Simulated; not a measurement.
# The g tensor of tetragonal MoOPO4, calculated

What g values does tetragonal MoOPO4 have, along which axes, and how far do they hang on the level of theory? Measured values stand at the end.

Calculated with an electronic-structure code; DFT, PBE+U, plane-wave PAW, PAW set soft_2, collinear spin, scalar-relativistic.

### Step 1. The starting structure

The structure is tetragonal, space group P4/n (No. 85). The conventional cell has a = 6.206 Å, b = 6.206 Å, c = 4.214 Å, α = 90.00°, β = 90.00°, γ = 90.00°. Mo has 5 O at 1.68 to 1.98 Å nearest. Nearest to P lie 4 O at 1.53 Å. O has 1 P at 1.53 Å and 1 Mo at 1.98 Å nearest. Nearest to O lie 1 Mo at 1.68 Å. Farther neighbours and most contacts between anions are not listed.

Coordinates:

```cif
data_structure
_symmetry_space_group_name_H-M 'P4/n:1'
_symmetry_Int_Tables_number 85
_cell_length_a 6.2061
_cell_length_b 6.2061
_cell_length_c 4.2142
_cell_angle_alpha 90.000
_cell_angle_beta 90.000
_cell_angle_gamma 90.000
_cell_volume 162.31
loop_
_atom_site_label
_atom_site_type_symbol
_atom_site_symmetry_multiplicity
_atom_site_Wyckoff_symbol
_atom_site_fract_x
_atom_site_fract_y
_atom_site_fract_z
_atom_site_occupancy
Mo1 Mo 2 c 0.50000 0.00000 0.19463 1
P1 P 2 b 0.00000 0.00000 0.50000 1
O1 O 8 g 0.80709 0.94414 0.29058 1
O2 O 2 c 0.00000 0.50000 0.20314 1
```

The structure is a relaxed one from the Materials Project, so its cell can be off by a few per cent.

The 2 Mo moments of the cell that is run start parallel. In a paramagnet exchange averages the ions' tensors into one line, which the cell's tensor stands for; it tells nothing where the spins pair up instead.

### Step 2. The main run

One collinear run gives the spin density, also at the nuclei; a second pass then couples the two spin channels by spin-orbit coupling for several directions of the moment, which gives orbital moments and direction energies. U = 3 eV on Mo is meant to offset the tendency of semilocal functionals to spread the spin.

Input file input.yaml:

```yaml
crystal:
  lattice:
    - [6.20613052, 0.0, 0.0]
    - [0.0, 6.20613052, 0.0]
    - [0.0, 0.0, 4.21419894]
  atoms:
    - { symbol: Mo, position: [0.5, 0.0, 0.19462736], spin: 1.0 }
    - { symbol: Mo, position: [0.0, 0.5, 0.80537264], spin: 1.0 }
    - { symbol: P, position: [0.0, 0.0, 0.5] }
    - { symbol: P, position: [0.5, 0.5, 0.5] }
    - { symbol: O, position: [0.80708682, 0.94413766, 0.29057601] }
    - { symbol: O, position: [0.44413766, 0.69291318, 0.29057601] }
    - { symbol: O, position: [0.55586234, 0.30708682, 0.29057601] }
    - { symbol: O, position: [0.19291318, 0.05586234, 0.29057601] }
    - { symbol: O, position: [0.0, 0.5, 0.20313866] }
    - { symbol: O, position: [0.5, 0.0, 0.79686134] }
    - { symbol: O, position: [0.30708682, 0.44413766, 0.70942399] }
    - { symbol: O, position: [0.94413766, 0.19291318, 0.70942399] }
    - { symbol: O, position: [0.05586234, 0.80708682, 0.70942399] }
    - { symbol: O, position: [0.69291318, 0.55586234, 0.70942399] }
magnetization:
  spin_polarized: true
kpoints:
  mp_grid: { grid: [3, 3, 4] }
scf:
  lower_state_search: "off"
  occupations: { method: fermi_dirac, width: 0.01 }
hamiltonian:
  xc: pbe
  hubbard: [{ species: Mo, l: d, u_eff: 3 }]
output:
  efg:
    contact_densities: true
    quadrupole_moments_barn: { Mo: -0.022, O: -0.02558 }
  forces: true
  eigenstates:
    nscf_kmesh: { grid: [3, 3, 4] }
    top_band: c78
    magnetocrystalline_anisotropy:
      directions: [[1, 0, 0], [0, 1, 0], [0, 0, 1], [1, 1, 0], [1, 0, 1], [0, 1, 1]]
# [... lines on directions and stored grids left out ...]
```

Started as:

```bash
$ dft run input.yaml --threads 4 --pin off --max-ram 8192MiB --backend cpu --events-out ev --progress --plain --runs-dir out
```

Numbers of over 12 decimals in the logs are rounded to 6 here.

The log of the run:

```text
[...]
Mo: output.efg is read without spin–orbit coupling, which moves field gradients at and beside such atoms by some per cent and up to a factor of two; PAW files take it under magnetization.noncollinear and magnetization.spin_orbit
Engine: dft, aarch64-unknown-linux-gnu
Pseudopotentials: kind: paw
Pseudopotential: Mo, paw, valence charge 14, recommended cutoff 420 eV (normal), Mo.paw
Pseudopotential: P, paw, valence charge 5, recommended cutoff 420 eV (normal), P.paw
Pseudopotential: O, paw, valence charge 6, recommended cutoff 420 eV (normal), O.paw
Functional definition: PBE
  parameter kappa = 0.804
  parameter beta = 0.066725
  exchange = pbe_x(kappa = kappa, mu = beta*pi^2/3)
  correlation = pbe_c(beta = beta)
Crystal: 14 atoms, lattice volume = 162.314 Å³
Basis set: ecut = 420 eV, 3179 PW (Γ), exchange–correlation on 90×90×60 points (8 copies of the dense FFT grid, shifted against one another)
Bands: 64, of which v1, the nominal top of the filled ones, is band 49 counted from 1 (48 counted from 0)
Symmetry: 8 space group operations
Space group: P4/n (ITA 85), of the structure as read, at distance tolerance 5.5e-5 Å
Magnetic group: BNS 85.59 (UNI 719), of the structure as read, at distance tolerance 5.5e-5 Å
k-points: 9 of 36
Non-local potential: Mo, projectors of the file, l = 0: 3, l = 1: 2, l = 2: 2, l = 3: 1
Non-local potential: P, projectors of the file, l = 0: 2, l = 1: 2, l = 2: 2
Non-local potential: O, projectors of the file, l = 0: 2, l = 1: 2, l = 2: 1
PAW form: soft (Blöchl's): semilocal exchange-correlation on the pseudo side does not see the compensation charge
PAW one-centre angular grid: Mo, 590 points (default); XC on 64 Gauss nodes
PAW one-centre angular grid: P, 110 points (default); XC on 64 Gauss nodes
PAW one-centre angular grid: O, 110 points (default); XC on 64 Gauss nodes
Initial density: superposition of atomic densities (chi_scale 0.1, normalization cell, long waves kept (reshape's long-wave potential 0.01 eV rms))
Starting moments: Σ|m| = 2 μB on 2 of 14 sites
Initial wavefunctions: pseudopotential atomic-orbital guess
Functional: x = pbe(κ = 0.804, μ = 0.219515), c = pbe(β = 0.066725)
SCF iter   1: F=—  HF=-17103.445479 eV  |F-HF|=—  |Δ(HF+E_count)|=         —  Δρ=8.20e-2 (↑8.20e-2 ↓7.76e-2)  dr2=4.04e1  dr2_m=5.08e-1  M=2.000 μB ∫|m|=2.352 μB  β_m=0.30  ethr=3.10e-3  ⟨swp⟩=7.6  Hψ=5137  notcnv=0  defer=6
preconditioner: auto → Resta (q_TF=auto, 2.508 Å⁻¹)  ε∞=3.9  [insulator: Δε(μ)=0.681 eV  Ē_g=15.388 eV  σ=0.010 eV  W_gap=1.00  n_scr=38 (ndim 8)  ℏωp=26.4 eV  f_vac=0.000  D(μ)=0.00/eV (n_scr^D=0)  ε∞_Penn≈3.9]
spin=Collinear: Resta preconditioning applied to the charge; magnetization (m = ρ↑ − ρ↓) channel mixes plain (no charge-response kernel on spin).
SCF iter   2: F=—  HF=-17095.728015 eV  |F-HF|=—  |Δ(HF+E_count)|=    7.72e0  Δρ=3.84e-2 (↑3.84e-2 ↓3.47e-2)  dr2=6.79e0  dr2_m=2.61e-1  M=2.000 μB ∫|m|=2.456 μB  β_m=0.30  ethr=3.10e-3  ⟨swp⟩=3.2  Hψ=2375  notcnv=0  defer=138
SCF iter   3: F=—  HF=-17094.762075 eV  |F-HF|=—  |Δ(HF+E_count)|=   9.66e-1  Δρ=2.11e-2 (↑2.11e-2 ↓2.00e-2)  dr2=8.34e-1  dr2_m=1.27e-1  M=2.000 μB ∫|m|=2.469 μB  β_m=0.30  ethr=3.10e-3  ⟨swp⟩=2.8  Hψ=1974  notcnv=0  defer=138
SCF iter   4: F=—  HF=-17094.876851 eV  |F-HF|=—  |Δ(HF+E_count)|=   1.15e-1  Δρ=1.13e-2 (↑1.13e-2 ↓1.11e-2)  dr2=2.75e-1  dr2_m=6.93e-2  M=2.000 μB ∫|m|=2.434 μB  β_m=0.30  ethr=8.51e-4  ⟨swp⟩=2.7  Hψ=1492  notcnv=0  defer=140
SCF iter   5: F=—  HF=-17094.981065 eV  |F-HF|=—  |Δ(HF+E_count)|=   1.04e-1  Δρ=7.05e-3 (↑6.12e-3 ↓7.05e-3)  dr2=1.33e-1  dr2_m=3.69e-2  M=2.000 μB ∫|m|=2.436 μB  β_m=0.30  ethr=2.81e-4  ⟨swp⟩=3.0  Hψ=1839  notcnv=0  defer=140
SCF iter   6: F=—  HF=-17094.999420 eV  |F-HF|=—  |Δ(HF+E_count)|=   1.84e-2  Δρ=4.17e-3 (↑3.73e-3 ↓4.17e-3)  dr2=5.02e-3  dr2_m=2.12e-2  M=2.000 μB ∫|m|=2.417 μB  β_m=0.30  ethr=1.35e-4  ⟨swp⟩=2.5  Hψ=1867  notcnv=0  defer=141
SCF iter   7: F=—  HF=-17095.026311 eV  |F-HF|=—  |Δ(HF+E_count)|=   2.69e-2  Δρ=3.00e-3 (↑2.75e-3 ↓3.00e-3)  dr2=1.12e-3  dr2_m=1.19e-2  M=2.000 μB ∫|m|=2.406 μB  β_m=0.30  ethr=5.12e-6  ⟨swp⟩=2.9  Hψ=2129  notcnv=0  defer=141
Mixer restart at iter 7: flushing history
spin-set hold released at iteration 7 (site moments contracting): the magnetisation degrees of freedom join the quasi-Newton model from the next iteration; the mixer history was flushed
SCF iter   8: F=—  HF=-17095.039695 eV  |F-HF|=—  |Δ(HF+E_count)|=   1.34e-2  Δρ=2.21e-3 (↑2.09e-3 ↓2.21e-3)  dr2=7.84e-4  dr2_m=6.63e-3  M=2.000 μB ∫|m|=2.397 μB  β_m=0.65  ethr=1.14e-6  ⟨swp⟩=2.2  Hψ=2025  notcnv=0  defer=141
SCF iter   9: F=—  HF=-17095.056312 eV  |F-HF|=—  |Δ(HF+E_count)|=   1.66e-2  Δρ=8.39e-4 (↑4.22e-4 ↓8.39e-4)  dr2=2.23e-3  dr2_m=1.01e-4  M=2.000 μB ∫|m|=2.367 μB  β_m=0.55  ethr=8.00e-7  ⟨swp⟩=3.2  Hψ=2593  notcnv=0  defer=141
SCF iter  10: F=—  HF=-17095.056004 eV  |F-HF|=—  |Δ(HF+E_count)|=   3.08e-4  Δρ=2.82e-4 (↑2.82e-4 ↓2.02e-4)  dr2=7.66e-5  dr2_m=6.65e-5  M=2.000 μB ∫|m|=2.362 μB  β_m=0.68  ethr=8.00e-7  ⟨swp⟩=2.0  Hψ=1876  notcnv=0  defer=141
SCF iter  11: F=—  HF=-17095.056097 eV  |F-HF|=—  |Δ(HF+E_count)|=   9.25e-5  Δρ=1.97e-4 (↑9.57e-5 ↓1.97e-4)  dr2=6.90e-5  dr2_m=1.93e-5  M=2.000 μB ∫|m|=2.356 μB  β_m=0.71  ethr=7.82e-8  ⟨swp⟩=2.1  Hψ=1860  notcnv=0  defer=141
SCF iter  12: F=—  HF=-17095.056116 eV  |F-HF|=—  |Δ(HF+E_count)|=   1.88e-5  Δρ=4.78e-5 (↑4.78e-5 ↓3.80e-5)  dr2=7.15e-7  dr2_m=2.55e-6  M=2.000 μB ∫|m|=2.350 μB  β_m=0.86  ethr=7.04e-8  ⟨swp⟩=2.0  Hψ=1591  notcnv=0  defer=141
SCF iter  13: F=—  HF=-17095.056119 eV  |F-HF|=—  |Δ(HF+E_count)|=   3.34e-6  Δρ=1.65e-5 (↑1.65e-5 ↓1.17e-5)  dr2=1.38e-7  dr2_m=2.55e-7  M=2.000 μB ∫|m|=2.347 μB  β_m=0.93  ethr=7.29e-10  ⟨swp⟩=2.9  Hψ=2231  notcnv=0  defer=141
iter 14 did not close the SCF: its close was put off for a magnetic moment that had not settled (scf_convergence_deferred on its scf_iter line)
SCF iter  14: F=-17095.056119 eV  HF=-17095.056119 eV  |F-HF|=3.45e-9  |Δ(HF+E_count)|=   3.53e-7  Δρ=2.59e-6 (↑2.41e-6 ↓2.59e-6)  dr2=2.18e-8  dr2_m=4.22e-9  M=2.000 μB ∫|m|=2.346 μB  β_m=0.94  ethr=1.02e-10  ⟨swp⟩=20.3  Hψ=9592  notcnv=0
SCF iter  15: F=-17095.056119 eV  HF=-17095.056119 eV  |F-HF|=5.20e-10  |Δ(HF+E_count)|=   6.90e-9  Δρ=7.53e-7 (↑7.53e-7 ↓5.71e-7)  dr2=2.13e-9  dr2_m=1.61e-10  M=2.000 μB ∫|m|=2.346 μB  ethr=2.23e-11  ⟨swp⟩=6.6  Hψ=6677  notcnv=0
SCF 1 converged in 15 iterations: F = -17095.056119 eV  dr2 = 2.13e-9
  greatest PAW one-centre occupation: 0.999 electrons in one spin orbital (limit 2), on the Mo atom at site 1 (counted from 0), in its partial waves of l = 0
NSCF: frozen V_eff on 9 k-points
Magnetocrystalline anisotropy: 0 of 9 k-points coupled
Magnetocrystalline anisotropy: 9 of 9 k-points coupled
SCF converged after 15 iterations
Magnetization: 2.0000 μB (50.0000 up, 48.0000 down)
Absolute magnetization: 2.3530 μB (∫|ρ↑−ρ↓|, with the PAW one-centre terms)
Spin contamination: 0.0126 ħ² per cell (⟨S²⟩ above its minimum at these occupations)
Per-site moments (μB) at R_I (Å): [(0.408063, 0.691459), (0.408063, 0.691459), (0.00525779, 0.629990), (0.00525779, 0.629990), (0.016915, 0.629990), (0.016915, 0.629990), (0.016915, 0.629990), (0.016915, 0.629990), (-0.055479, 0.691459), (-0.055479, 0.691459), (0.016915, 0.629990), (0.016915, 0.629990), (0.016915, 0.629990), (0.016915, 0.629990)]
Free energy (F): -17095.056119 eV
Harris-Foulkes:  -17095.056119 eV  (|F-HF|=5.20e-10)
Internal energy: -17095.056119 eV  (E = F + TS)
E sigma→0 (E₀):  -17095.056119 eV
Fermi energy:    8.564108 eV
[...]
--- Forces (eV/Å), atoms counted from 1 ---
  atom   1  Mo     0.00000000     0.00000000     0.53405695
  atom   2  Mo     0.00000000     0.00000000    -0.53405695
  atom   3  P      0.00000000     0.00000000     0.00000000
  atom   4  P      0.00000000     0.00000000     0.00000000
  atom   5  O     -0.34479108    -0.21087728    -0.37711966
  atom   6  O     -0.21087728     0.34479108    -0.37711966
  atom   7  O      0.21087728    -0.34479108    -0.37711966
  atom   8  O      0.34479108     0.21087728    -0.37711966
  atom   9  O      0.00000000     0.00000000     0.65662797
  atom  10  O      0.00000000    -0.00000000    -0.65662797
  atom  11  O     -0.34479108    -0.21087728     0.37711966
  atom  12  O     -0.21087728     0.34479108     0.37711966
  atom  13  O      0.21087728    -0.34479108     0.37711966
  atom  14  O      0.34479108     0.21087728     0.37711966
  max |Σ_I F_I| component: 8.33e-17 eV/Å
--- PAW observables at the nuclei: V_zz in 10²¹ V/m², potentials from the cell's mean, atoms counted from 1 ---
  atom   1  Mo V_zz =   +20.129685   η = 0.0000   by run symmetry: allowed   C_q = -10.7081 MHz
            electrostatic potential = -6346.164850 V   contact ρ = 595278.574931 e/Å³   contact ρ_s (e/Å³): all electrons -2.639347, valence -1.375918
  atom   2  Mo V_zz =   +20.129685   η = 0.0000   by run symmetry: allowed   C_q = -10.7081 MHz
            electrostatic potential = -6346.164850 V   contact ρ = 595278.574931 e/Å³   contact ρ_s (e/Å³): all electrons -2.639347, valence -1.375918
  atom   3  P  V_zz =    +0.906325   η = 0.0000   by run symmetry: allowed
            electrostatic potential = -1491.025417 V   contact ρ = 16006.409012 e/Å³   contact ρ_s (e/Å³): all electrons +0.287904, valence +0.278492
  atom   4  P  V_zz =    +0.906325   η = 0.0000   by run symmetry: allowed
            electrostatic potential = -1491.025417 V   contact ρ = 16006.409012 e/Å³   contact ρ_s (e/Å³): all electrons +0.287904, valence +0.278492
[...]
atom   9  O  V_zz =    +0.411558   η = 0.0000   by run symmetry: allowed   C_q = -0.2546 MHz
            electrostatic potential = -621.957657 V   contact ρ = 2160.779807 e/Å³   contact ρ_s (e/Å³): all electrons -0.057694, valence -0.156955
  atom  10  O  V_zz =    +0.411558   η = 0.0000   by run symmetry: allowed   C_q = -0.2546 MHz
            electrostatic potential = -621.957657 V   contact ρ = 2160.779807 e/Å³   contact ρ_s (e/Å³): all electrons -0.057694, valence -0.156955
[...]
--- Band table (eV; the first three rows and the last of 18) ---
[...]
Occupation matrices written to <dir>
```

Elapsed: 50 s, on 4 threads of Arm Neoverse V2, shared host; peak memory 0.87 GiB; 3.2 min of CPU time.

The cell carries 2.00 μB, S = 1/2 on each ion. Mo (atom 1) has 5 O at 1.68 to 1.98 Å round it and 0.41 μB in its sphere.

From the anisotropy table, summed over the spheres:

| direction | energy (meV) | orbital moment (μB) | on atom 1 (μB) |
| --- | --- | --- | --- |
| [1 0 0] | 0.0000 | -0.0785 | -0.0342 |
| [0 1 0] | 0.0000 | -0.0785 | -0.0342 |
| [0 0 1] | 0.2153 | -0.1128 | -0.0634 |
| [1 1 0] | 0.0000 | -0.0785 | -0.0342 |
| [1 0 1] | 0.1076 | -0.0957 | -0.0488 |
| [0 1 1] | 0.1076 | -0.0957 | -0.0488 |

With g(n) = 2.0023 + L(n)/S, L and S summed over the cell's ions (S = 1), fitted to a symmetric tensor and averaged over the point group, the principal values are:

| g | axis x | axis y | axis z |
| --- | --- | --- | --- |
| 1.8895 | 0.00 | 0.00 | 1.00 |
| 1.9238 | 0.00 | 1.00 | 0.00 |
| 1.9238 | 1.00 | 0.00 | 0.00 |

One ion alone (atom 1, its own sphere) gives ⊥ 1.934, ∥ 1.876. The cell's tensor adds the ligands' share.

For S = 1/2 there is no zero-field splitting, so the direction energies aren't used.

The pass rescales the exchange-correlation response across the spin axis so that a rigid rotation costs nothing. Here the factor is 1.79, far enough from one to make the direction energies doubtful; g depends on them less.

Contact couplings, A_iso = (4μ₀/3h) μB g_N μN ρ_s(0)/2S, with the ion's S:

| atom | nucleus | atoms with this value | A_iso (MHz) |
| --- | --- | --- | --- |
| 1 | ⁹⁵Mo | 2 | 114.3 |
| 3 | ³¹P | 2 | 77.2 |
| 9 | ¹⁷O | 2 | 5.2 |
| 5 | ¹⁷O | 8 | -2.8 |

The ion's own value rests on core polarisation and comes out too small in this program at this level.

### Step 3. Levels and settings side by side

No level is known beforehand to be right for these quantities, so the functional, U, numerical settings, the datasets and the positions are varied. All functionals run on PAW datasets made for PBE.

Times are on 4 threads of Arm Neoverse V2, shared host.

| run | mesh | time | moment (μB) | g₁ | g₂ | g₃ | A_iso ⁹⁵Mo (MHz) | A_iso ³¹P (MHz) |
| --- | --- | --- | --- | --- | --- | --- | --- | --- |
| PBE+U Mo 3 eV | 3×3×4 | 50 s | 1.00 | 1.8895 | 1.9238 | 1.9238 | 114.3 | 77.2 |
| PBE | 3×3×4 | 48 s | 1.00 | 1.8907 | 1.9270 | 1.9270 | 108.2 | 102.8 |
| LDA | 3×3×4 | 18 s | 1.00 | 1.8836 | 1.9179 | 1.9179 | 78.4 | 101.1 |
| PBE+U Mo 1.5 eV | 3×3×4 | 49 s | 1.00 | 1.8904 | 1.9254 | 1.9254 | 111.2 | 88.2 |
| PBE+U Mo 3 eV, relaxed positions | 3×3×4 | 50 s | 1.00 | 1.8891 | 1.9223 | 1.9223 | 113.5 | 98.1 |
| PBE+U Mo 3 eV, coarser mesh | 2×2×3 | 45 s | 1.00 | 1.8894 | 1.9233 | 1.9233 | 112.4 | 90.0 |
| PBE+U Mo 3 eV, finer mesh | 4×4×5 | 61 s | 1.00 | 1.8895 | 1.9237 | 1.9237 | 114.3 | 76.6 |
| PBE+U Mo 3 eV, 50 % more empty bands | 3×3×4 | 53 s | 1.00 | 1.8903 | 1.9241 | 1.9241 | 114.3 | 77.2 |
| PBE+U Mo 3 eV, cutoff 750 eV | 3×3×4 | 61 s | 1.00 | 1.8895 | 1.9239 | 1.9239 | 114.1 | 77.2 |
| PBE+U Mo 3 eV, cutoff 350 eV | 3×3×4 | 47 s | 1.00 | 1.8894 | 1.9237 | 1.9237 | 114.7 | 77.2 |
| PBE+U Mo 3 eV, smearing 0.05 eV | 3×3×4 | 50 s | 1.00 | 1.8895 | 1.9238 | 1.9238 | 114.3 | 77.2 |
| PBEsol+U Mo 3 eV | 3×3×4 | 49 s | 1.00 | 1.8876 | 1.9208 | 1.9208 | 99.5 | 76.6 |
| PBE+U Mo 3 eV, JTH datasets | 3×3×4 | 86 s | 1.00 | 1.8864 | 1.9264 | 1.9264 | 115.5 | 82.3 |
| HSE06 | 2×2×3 | 38 s | 1.00 | - | - | - | 132.4 | 74.3 |

(Part 1 of 2 ends here.)

[Logs are printed without paths, hosts, clocks, repeated set-up lines and the standing remarks that a program may print on its own settings, such as how far it seeks lower states.]

[Hosts, paths, dates, database ids (printed as entryN), source tags and the programs' standing remarks are cut or masked in the printed files.]

[A later check with an all-electron program, on Mn²⁺ in one crystal, gave about the same coupling, so for Mn the shortfall against experiment is probably not the program's treatment of the core; other ions were not checked so.]
